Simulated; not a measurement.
Planning a run of the program on Ag2S (P2_1/c). The input:

```yaml
crystal:
  lattice:
    - [4.2391932699, 0.0, 0.1292177222]
    - [0.0, 6.9126601301, 0.0]
    - [-2.6990467374, 0.0, 7.154179113]
  atoms:
    - { symbol: Ag, position: [0.487621994, 0.9985358604, 0.6853188869] }
    - { symbol: Ag, position: [0.512378006, 0.4985358604, 0.8146811131] }
    - { symbol: Ag, position: [0.512378006, 0.0014641396, 0.3146811131] }
    - { symbol: Ag, position: [0.487621994, 0.5014641396, 0.1853188869] }
    - { symbol: Ag, position: [0.8343264018, 0.6838716758, 0.5550910841] }
    - { symbol: Ag, position: [0.1656735982, 0.1838716758, 0.9449089159] }
    - { symbol: Ag, position: [0.1656735982, 0.3161283242, 0.4449089159] }
    - { symbol: Ag, position: [0.8343264018, 0.8161283242, 0.0550910841] }
    - { symbol: S, position: [0.2310909874, 0.7900824805, 0.8543711275] }
    - { symbol: S, position: [0.7689090126, 0.2900824805, 0.6456288725] }
    - { symbol: S, position: [0.7689090126, 0.2099175195, 0.1456288725] }
    - { symbol: S, position: [0.2310909874, 0.7099175195, 0.3543711275] }
kpoints:
  mp_grid: { grid: [4, 2, 2] }
  band_path:
    path:
      - [0.0, 0.0, 0.0]
      - [0.0, 0.5, 0.0]
      - [0.0, 0.5, 0.5]
      - [0.0, 0.0, 0.5]
      - [-0.5, 0.0, 0.5]
      - [-0.5, 0.5, 0.5]
      - [-0.5, 0.5, 0.0]
      - [-0.5, 0.0, 0.0]
      - [-0.1, 0.0, 0.0]
      - [-0.15, 0.0, 0.0]
    npoints: 1
hamiltonian:
  xc: hse06
scf:
  occupations: { method: fixed }
  n_extra_bands: 8
output:
  eigenvalues: true
  write_density: true
  write_potential: true
  elf: true
  volumetric_format: npy
```

```sh
dft run input.yaml --threads 3 --pin off --max-ram 92160MiB --backend cuda --events-out ev --progress --plain --runs-dir out --devices 1 --max-vram 13GiB
```

Q: Estimate wall time and host memory on 1 × NVIDIA H100 80GB HBM3 (shared by 6 runs) with 3 threads of AMD EPYC 7R13 (Zen 3), shared host.

It took 72 s; on shared hardware allow 36 s to 2.4 min. Peak host memory was 1.6 GiB. The sizes that set the cost: 4125 plane waves a state, 12 irreducible k points and 15 SCF cycles.

Exact exchange couples every pair of k points and filled bands, so it costs far more than a semilocal run.

[Paths, hosts, dates, memory and timing lines, banners, echoed tables and standing remarks are left out of the program output.]

[Logs are printed without paths, hosts, clocks, repeated set-up lines and the standing remarks that a program may print on its own settings, such as how far it seeks lower states.]

[Runs of the session that timed out or met a known fault of the program may be left out.]

[Cells called generated may have been cut or substituted from an entry of the Crystallography Open Database or the Materials Project.]

[Hosts, paths, dates, database ids (printed as entryN), source tags and the programs' standing remarks are cut or masked in the printed files.]
